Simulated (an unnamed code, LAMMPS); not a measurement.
## Molecular dynamics of Zn2+ BF4- in dimethoxyethane and tetrahydrofuran at 360 K (85 atoms)

How do the atoms of Zn2+ BF4- in dimethoxyethane and tetrahydrofuran at 360 K (85 atoms) move, and what local order do they keep?

Program: the unnamed code. Level of theory: Kohn-Sham DFT, PBE+D4, PAW (set soft_2), plane waves. Results are calculated unless marked as measured.

## 1. The structure

The cell holds 85 atoms: 20 C, 8 O, 46 H, 2 B, 8 F and 1 Zn. Its edges and angles: a = 9.703 Å, b = 9.703 Å, c = 9.703 Å, α = 90.0°, β = 90.0°, γ = 90.0°. 3 dimethoxyethane, 2 tetrahydrofuran, 1 Zn2+, 2 BF4- placed at random, at 1.19 g/cm³; overlaps pushed apart, then 10 ps at 550 K with stiff harmonic cages for PF6 and BF4 with UFF radii; divalent ions of Li, Roberts, Chakravorty and Merz (J. Chem. Theory Comput. 9, 2733 (2013)); MMFF94 bonds, angles, torsions, charges and radii (Halgren, J. Comput. Chem. 17, 490 (1996)) in harmonic and 12-6 forms; charges of ions scaled by 0.8. Snapshot after 30 ps at 360 K and fixed volume.

Before any run, some limits are plain. The network of contacts between molecules at the start is that of the classical potential that made the cell. The density was typed from a rule of thumb and may lie off the real one at this temperature. Sampling is at Γ alone, for a cell whose shortest periodic width is 10 Å.

## 2. How the cell was made

A classical potential supplies the starting structure, since it reaches far longer times than DFT.

This step: classical MD, stiff harmonic cages for PF6 and BF4 with UFF radii; divalent ions of Li, Roberts, Chakravorty and Merz (J. Chem. Theory Comput. 9, 2733 (2013)); MMFF94 bonds, angles, torsions, charges and radii (Halgren, J. Comput. Chem. 17, 490 (1996)) in harmonic and 12-6 forms; charges of ions scaled by 0.8 (LAMMPS 22 Jul 2025 - Update 4).

File in.lmp:

```
# Zn2+ BF4- in dimethoxyethane and tetrahydrofuran
units real
atom_style full
boundary p p p
bond_style harmonic
angle_style harmonic
dihedral_style opls
improper_style harmonic
special_bonds lj 0 0 0.5 coul 0 0 0.75
read_data data.lmp
neigh_modify delay 0 every 1 check yes one 4000
comm_modify cutoff 12.0
timestep 0.5
thermo_style custom step time temp pe press density
thermo_modify norm yes
# push overlapping molecules apart
pair_style soft 2.6
pair_coeff * * 0.0
variable a equal ramp(1,60)
fix ad all adapt 1 pair soft a * * v_a
velocity all create 550 8910 mom yes dist gaussian
fix lim all nve/limit 0.03
fix lan all langevin 550 550 50 8911 zero yes
thermo 1000
run 3000 post no
unfix ad
pair_style lj/cut/coul/long 8.7
pair_modify mix arithmetic tail yes
pair_coeff 1 1 0.0678 3.3680   # C
pair_coeff 2 2 0.0763 3.0430   # O
pair_coeff 3 3 0.0216 2.5400   # H
pair_coeff 4 4 0.1800 3.6375   # B
pair_coeff 5 5 0.0500 2.9970   # F
pair_coeff 6 6 0.0035 2.2736   # Zn
# [... 18 lines left out ...]
compute msd all msd com yes
thermo 7500
fix md all nvt temp 360 360 100
run 30000 post no
print "== T360: mean square displacement over the hold $(c_msd[4]:%.2f) A^2"
unfix md
uncompute msd
write_dump all custom T360.dump id type xs ys zs modify sort id
```

Started as:

```sh
lmp -in in.lmp -log none -nocite
```

Numbers of over 12 decimals in the logs are rounded to 6 here.

Output:

```text
LAMMPS (22 Jul 2025 - Update 4)
Reading data file ...
  orthogonal box = (0 0 0) to (9.70304 9.70304 9.70304)
  85 atoms
  orthogonal box = (0 0 0) to (9.70304 9.70304 9.70304)
  91 bonds
  128 angles
  129 dihedrals
WARNING: Bond/angle/dihedral extent > half of periodic box length
   Step          Time           Temp          PotEng         Press         Density
         0   0              550            0.54205235     1590.8251      1.1879984
      1000   500            515.92713      1.9990516      11967.077      1.1879984
      2000   1000           562.34465      1.9346412      14025.529      1.1879984
      3000   1500           482.76235      2.0751709      17363.09       1.1879984
WARNING: Bond/angle/dihedral extent > half of periodic box length
PPPM initialization ...
  G vector (1/distance) = 0.30709349
  grid = 6 6 6
  estimated relative force accuracy = 2.3867802e-05
WARNING: Bond/angle/dihedral extent > half of periodic box length
   Step          Time           Temp          PotEng         Press         Density
      3000   1500           482.76235     -0.062979616   -9310.5416      1.1879984
[... 17 lines left out ...]
WARNING: Bond/angle/dihedral extent > half of periodic box length
   Step          Time           Temp          PotEng         Press         Density
      2000   1000           479.10648     -2.6504642      7190.9341      1.1879984
[... 5 lines left out ...]
WARNING: Bond/angle/dihedral extent > half of periodic box length
WARNING: Bond/angle/dihedral extent > half of periodic box length
   Step          Time           Temp          PotEng         Press         Density
[... 4 lines left out ...]
WARNING: Bond/angle/dihedral extent > half of periodic box length
WARNING: Bond/angle/dihedral extent > half of periodic box length
   Step          Time           Temp          PotEng         Press         Density
[... 2 lines left out ...]
     30000   29000          405.42462     -3.3106665      33.457712      1.1879984
     37500   36500          386.55293     -3.3882306     -1175.8986      1.1879984
     45000   44000          345.74711     -3.2214884      1856.4734      1.1879984
     47000   46000          356.14651     -3.1914712      6961.2108      1.1879984
WARNING: Bond/angle/dihedral extent > half of periodic box length
== T360: mean square displacement over the hold 10.20 A^2
```

The input also reads data.lmp (atoms, bonds and types; not printed here).

## 3. Single point at the start

A single point comes first, to see the forces before anything moves.

File input.yaml:

```yaml
crystal:
  lattice:
    - [9.70304, 0.0, 0.0]
    - [0.0, 9.70304, 0.0]
    - [0.0, 0.0, 9.70304]
  atoms:
    - { symbol: C, position: [0.10958, 0.97764, 0.27092] }
    - { symbol: O, position: [0.07472, 0.10715, 0.20583] }
    - { symbol: C, position: [0.94182, 0.14308, 0.26313] }
    - { symbol: C, position: [0.90223, 0.28314, 0.21108] }
    - { symbol: O, position: [0.99216, 0.31078, 0.09473] }
    - { symbol: C, position: [0.91439, 0.39642, 0.0072] }
    - { symbol: H, position: [0.11313, 0.9823, 0.37541] }
    - { symbol: H, position: [0.04635, 0.89512, 0.24138] }
    - { symbol: H, position: [0.20873, 0.95649, 0.22731] }
    - { symbol: H, position: [0.87203, 0.07695, 0.20896] }
    - { symbol: H, position: [0.92579, 0.12742, 0.37415] }
    - { symbol: H, position: [0.79825, 0.29346, 0.18437] }
    - { symbol: H, position: [0.93497, 0.35302, 0.29153] }
    - { symbol: H, position: [0.80809, 0.37096, 0.99272] }
    - { symbol: H, position: [0.96929, 0.40245, 0.91011] }
    - { symbol: H, position: [0.91768, 0.49986, 0.0458] }
    - { symbol: C, position: [0.3972, 0.78341, 0.69807] }
    - { symbol: O, position: [0.25211, 0.73669, 0.70677] }
    - { symbol: C, position: [0.18133, 0.76516, 0.58824] }
    - { symbol: C, position: [0.04135, 0.71234, 0.61947] }
    - { symbol: O, position: [0.9824, 0.76606, 0.74211] }
    - { symbol: C, position: [0.83486, 0.74054, 0.7469] }
    - { symbol: H, position: [0.4225, 0.86086, 0.77764] }
    - { symbol: H, position: [0.46106, 0.69521, 0.72357] }
    - { symbol: H, position: [0.41677, 0.82454, 0.60141] }
    - { symbol: H, position: [0.18441, 0.87573, 0.56342] }
    - { symbol: H, position: [0.2117, 0.70567, 0.49864] }
    - { symbol: H, position: [0.97166, 0.74163, 0.53046] }
    - { symbol: H, position: [0.048, 0.5974, 0.64748] }
    - { symbol: H, position: [0.80256, 0.7737, 0.84462] }
    - { symbol: H, position: [0.81262, 0.63049, 0.72762] }
    - { symbol: H, position: [0.77656, 0.80299, 0.66976] }
    - { symbol: C, position: [0.27742, 0.55615, 0.00239] }
    - { symbol: O, position: [0.24485, 0.41384, 0.99792] }
    - { symbol: C, position: [0.2781, 0.36265, 0.86263] }
    - { symbol: C, position: [0.19544, 0.23402, 0.81902] }
    - { symbol: O, position: [0.15897, 0.15244, 0.94114] }
    - { symbol: C, position: [0.12995, 0.00911, 0.90185] }
    - { symbol: H, position: [0.31991, 0.58557, 0.09673] }
    - { symbol: H, position: [0.35085, 0.58383, 0.91691] }
    - { symbol: H, position: [0.18075, 0.60957, 0.99102] }
    - { symbol: H, position: [0.24492, 0.43769, 0.78091] }
    - { symbol: H, position: [0.39052, 0.33673, 0.8516] }
    - { symbol: H, position: [0.09719, 0.24965, 0.76424] }
    - { symbol: H, position: [0.25884, 0.17714, 0.75361] }
    - { symbol: H, position: [0.22392, 0.96431, 0.85734] }
    - { symbol: H, position: [0.04605, 0.01767, 0.82901] }
    - { symbol: H, position: [0.10098, 0.92977, 0.98917] }
    - { symbol: C, position: [0.55039, 0.20719, 0.60425] }
    - { symbol: C, position: [0.6756, 0.22334, 0.69397] }
    - { symbol: C, position: [0.77154, 0.30761, 0.60642] }
    - { symbol: O, position: [0.74403, 0.27307, 0.46474] }
    - { symbol: C, position: [0.6089, 0.20945, 0.4615] }
    - { symbol: H, position: [0.48439, 0.11607, 0.62739] }
    - { symbol: H, position: [0.4818, 0.29852, 0.60969] }
    - { symbol: H, position: [0.66334, 0.27246, 0.7956] }
    - { symbol: H, position: [0.70357, 0.11762, 0.72389] }
    - { symbol: H, position: [0.87711, 0.27951, 0.6253] }
    - { symbol: H, position: [0.74493, 0.41313, 0.62779] }
    - { symbol: H, position: [0.6352, 0.11588, 0.40882] }
    - { symbol: H, position: [0.55784, 0.27534, 0.38538] }
    - { symbol: C, position: [0.63619, 0.6001, 0.3533] }
    - { symbol: C, position: [0.58485, 0.74281, 0.31092] }
    - { symbol: C, position: [0.70986, 0.82247, 0.27101] }
    - { symbol: O, position: [0.81779, 0.7553, 0.33034] }
    - { symbol: C, position: [0.78453, 0.61025, 0.32441] }
    - { symbol: H, position: [0.60917, 0.57317, 0.46367] }
    - { symbol: H, position: [0.58144, 0.51945, 0.2868] }
    - { symbol: H, position: [0.5043, 0.73449, 0.22647] }
    - { symbol: H, position: [0.53839, 0.78692, 0.40627] }
    - { symbol: H, position: [0.71579, 0.92428, 0.29945] }
    - { symbol: H, position: [0.73485, 0.80734, 0.16097] }
    - { symbol: H, position: [0.83363, 0.55478, 0.40638] }
    - { symbol: H, position: [0.81402, 0.5658, 0.22121] }
    - { symbol: B, position: [0.47747, 0.1431, 0.08129] }
    - { symbol: F, position: [0.34932, 0.19754, 0.1376] }
    - { symbol: F, position: [0.47288, 0.02804, 0.16354] }
    - { symbol: F, position: [0.58801, 0.23058, 0.05204] }
    - { symbol: F, position: [0.45107, 0.0901, 0.95528] }
    - { symbol: B, position: [0.2112, 0.42285, 0.39672] }
    - { symbol: F, position: [0.20918, 0.35331, 0.52234] }
    - { symbol: F, position: [0.17375, 0.32547, 0.29305] }
    - { symbol: F, position: [0.33654, 0.46674, 0.35452] }
    - { symbol: F, position: [0.10784, 0.52546, 0.37315] }
    - { symbol: Zn, position: [0.16398, 0.24334, 0.10797] }
kpoints:
  mp_grid: { grid: [1, 1, 1] }
hamiltonian:
  xc: pbe
  dispersion: d4
scf:
  occupations: { method: fixed }
output:
  forces: true
```

Started as:

```sh
dft run input.yaml --threads 4 --pin off --max-ram 8192MiB --backend cpu --events-out ev --progress --plain --runs-dir out
```

Output:

```text
Engine: dft, aarch64-unknown-linux-gnu
Pseudopotentials: kind: paw
Pseudopotential: C, paw, valence charge 4, recommended cutoff 420 eV (normal), C.paw
Pseudopotential: O, paw, valence charge 6, recommended cutoff 420 eV (normal), O.paw
Pseudopotential: H, paw, valence charge 1, recommended cutoff 420 eV (normal), H.paw
Pseudopotential: B, paw, valence charge 3, recommended cutoff 420 eV (normal), B.paw
Pseudopotential: F, paw, valence charge 7, recommended cutoff 420 eV (normal), F.paw
Pseudopotential: Zn, paw, valence charge 12, recommended cutoff 420 eV (normal), Zn.paw
[... 5 lines on functional and potentials left out ...]
Crystal: 85 atoms, lattice volume = 913.531 Å³
Basis set: ecut = 420 eV, 17845 PW (Γ), exchange–correlation on 144×144×144 points (8 copies of the dense FFT grid, shifted against one another)
Bands: 209, of which v1, the nominal top of the filled ones, is band 124 counted from 1 (123 counted from 0)
Symmetry: 1 space group operations
Space group: P1 (ITA 1), of the structure as read, at distance tolerance 9.7e-5 Å
k-points: 1
[... 13 lines on functional and potentials left out ...]
Initial density: superposition of atomic densities (neutral atoms: chi_scale 0, normalization atom), corrected by the library's trained network
Initial wavefunctions: pseudopotential atomic-orbital guess
Functional: x = pbe(κ = 0.804, μ = 0.219515), c = pbe(β = 0.066725)
SCF iter   1: F=—  HF=-20393.034217 eV  |F-HF|=—  |Δ(HF+E_count)|=         —  Δρ=5.80e-3  dr2=4.51e-1  ethr=1.77e-3  ⟨swp⟩=6.0  Hψ=670  notcnv=0  defer=83
preconditioner: auto → Resta (q_TF=auto, 2.195 Å⁻¹)  ε∞=2.3  [insulator: Δε(μ)=4.628 eV  Ē_g=16.557 eV  n_scr=170 (ndim 8)  ℏωp=19.2 eV  f_vac=0.302  ε∞_Penn≈2.3]
SCF iter   2: F=—  HF=-20392.933503 eV  |F-HF|=—  |Δ(HF+E_count)|=   1.01e-1  Δρ=3.08e-3  dr2=1.08e-1  ethr=1.82e-4  ⟨swp⟩=2.0  Hψ=242  notcnv=0  defer=83
SCF iter   3: F=—  HF=-20392.918428 eV  |F-HF|=—  |Δ(HF+E_count)|=   1.51e-2  Δρ=1.51e-3  dr2=2.97e-2  ethr=4.34e-5  ⟨swp⟩=3.0  Hψ=246  notcnv=0  defer=32
automatic band count: iteration 3 solves 158 bands in place of 209: the levels show a gap, and the empty bands left out lie too high to hold charge; the band table lists the bands solved (type scf.n_extra_bands for more)
SCF iter   4: F=—  HF=-20392.912202 eV  |F-HF|=—  |Δ(HF+E_count)|=   6.23e-3  Δρ=4.80e-4  dr2=3.04e-3  ethr=1.20e-5  ⟨swp⟩=3.0  Hψ=246  notcnv=0  defer=32
SCF iter   5: F=—  HF=-20392.911827 eV  |F-HF|=—  |Δ(HF+E_count)|=   3.75e-4  Δρ=2.26e-4  dr2=4.41e-4  ethr=1.23e-6  ⟨swp⟩=2.0  Hψ=261  notcnv=0  defer=32
SCF iter   6: F=—  HF=-20392.911713 eV  |F-HF|=—  |Δ(HF+E_count)|=   1.14e-4  Δρ=1.05e-4  dr2=7.28e-5  ethr=1.78e-7  ⟨swp⟩=2.0  Hψ=256  notcnv=0  defer=32
SCF iter   7: F=—  HF=-20392.912661 eV  |F-HF|=—  |Δ(HF+E_count)|=   9.47e-4  Δρ=3.24e-5  dr2=9.15e-6  ethr=2.94e-8  ⟨swp⟩=2.0  Hψ=243  notcnv=0  defer=32
SCF iter   8: F=—  HF=-20392.912661 eV  |F-HF|=—  |Δ(HF+E_count)|=   1.81e-7  Δρ=1.27e-5  dr2=1.37e-6  ethr=3.69e-9  ⟨swp⟩=2.0  Hψ=240  notcnv=0  defer=32
SCF iter   9: F=—  HF=-20392.912661 eV  |F-HF|=—  |Δ(HF+E_count)|=   7.25e-9  Δρ=5.35e-6  dr2=2.26e-7  ethr=5.51e-10  ⟨swp⟩=2.0  Hψ=254  notcnv=0  defer=32
SCF iter  10: F=-20392.912661 eV  HF=-20392.912661 eV  |F-HF|=9.90e-10  |Δ(HF+E_count)|=   5.69e-9  Δρ=1.53e-6  dr2=2.22e-8  ethr=4.03e-11  ⟨swp⟩=4.0  Hψ=504  notcnv=0
SCF 1 converged in 10 iterations: F = -20392.912661 eV  dr2 = 2.22e-8
  greatest PAW one-centre occupation: 0.994 electrons in one spin orbital (limit 2), on the Zn atom at site 84 (counted from 0), in its partial waves of l = 2
SCF converged after 10 iterations
Free energy (F): -20392.912661 eV
Harris-Foulkes:  -20392.912661 eV  (|F-HF|=9.90e-10)
Internal energy: -20392.912661 eV  (E = F + TS)
E sigma→0 (E₀):  -20392.912661 eV
Fermi energy:    -0.607844 eV
--- Per-component energies (eV) ---
  E_band       = -2090.945859
  E_kinetic    = 5785.542147
  E_local      = -28532.362798  (includes V_loc(G=0)·N_el)
  E_nonlocal   = 2246.051845
  E_hartree    = 11621.066845
  E_xc         = -2807.100626
  E_vxc        = -3425.627936  (∫ρ·V_xc dr)
  E_paw        = -6882.456013  (= ΣΔE_a)
  E_vpaw       = -1406.657028  (= ΣTr[D̂ρ^β])
  E_aug_tail   = -0.027684  (compensation charges beyond the density's cutoff)
  E_ewald      = -1819.849380
  E_disp       = -3.776996  (pairwise vdW)
  E_smearing   = -0.000000  (= −TS)
  E_closure    = -0.000000  (closes the sum)
  Σ components = -20392.912661   (vs F -20392.912661, Δ=0.00e0)
--- Forces (eV/Å), atoms counted from 1 ---
  atom   1  C      1.69012218     0.74091159    -3.31869097
  atom   2  O     -2.14162239    -2.97307799     3.26899239
  atom   3  C     -1.03266603    -0.36652682    -1.42630060
  atom   4  C      2.92223393     0.30724273     2.03839077
  atom   5  O     -5.09543217     0.98144946    -0.18155676
  atom   6  C      1.45164836     1.22050499    -1.31702572
  atom   7  H      0.15058995     0.56580435     3.21488020
  atom   8  H     -1.58666754    -1.07016299    -0.60644429
  atom   9  H      1.06037669    -0.36393578     0.10403248
  atom  10  H     -0.71656291    -1.18001577    -0.08497539
  atom  11  H      0.61759858     0.25410527    -0.06408107
  atom  12  H     -1.55541330     0.01208440    -0.38554021
  atom  13  H     -0.41857545     0.82607458     0.10966267
  atom  14  H     -0.70535135    -0.83107699    -0.05154404
[...]
atom  84  F      0.33274718     0.12610512     1.07341862
  atom  85  Zn     2.87498305     1.43934734     0.30258587
  max |Σ_I F_I| component: 3.68e-5 eV/Å
```

Run time: 4.9 s. Hardware: 4 threads of Arm Neoverse V2, shared host; peak memory 0.96 GiB; 18 s of CPU time.

In the SCF lines HF is the Harris–Foulkes energy and dr2 the Hartree energy of the density residual, in eV; the loop may stop once dr2 is under the threshold and the program's other checks hold. Hψ counts applications of the Hamiltonian.

Numbers from this run:

| Item | Value |
| --- | --- |
| free energy | -20392.9127 eV |
| free energy per atom | -239.9166 eV/atom |
| SCF cycles | 10 |
| r.m.s. force component | 1.15 eV/Å |
| longest force | 5.192 eV/Å |
| Fermi energy | -0.6078 eV |

The r.m.s. force component of 1.2 eV/Å sets the starting point.

Neighbours are counted within 1.34 Å (H-C), 1.85 Å (C-C), 1.73 Å (C-O), 1.72 Å (F-B), 2.38 Å (F-Zn), 2.20 Å (O-Zn).

Length of the force by element and coordination:

```tsv
element	coordination	atoms	mean length of the force (eV/Å)	spread	least	most
B	all	2	1.61	0.078	1.53	1.69
C	all	20	2.20	0.766	1.15	3.80
F	all	8	2.00	0.969	0.630	3.44
F	1	6	2.08	1.04	0.630	3.44
F	2	2	1.75	0.672	1.08	2.42
H	all	46	1.14	0.654	0.154	3.27
O	all	8	3.14	1.40	1.46	5.19
O	2	4	2.56	1.08	1.46	3.81
O	3	4	3.71	1.45	1.60	5.19
Zn	all	1	3.23	0	3.23	3.23
```

(Part 1 of 2 ends here.)

[Logs are printed without paths, hosts, clocks, repeated set-up lines and the standing remarks that a program may print on its own settings, such as how far it seeks lower states.]

[Hosts, paths, dates, database ids (printed as entryN), source tags and the programs' standing remarks are cut or masked in the printed files.]

[The MMFF94 radii named for the starting cell were scaled by 0.96; in molecules described by MMFF94, hydrogen bound to N, O or S took a small fixed 12-6 site in their place.]
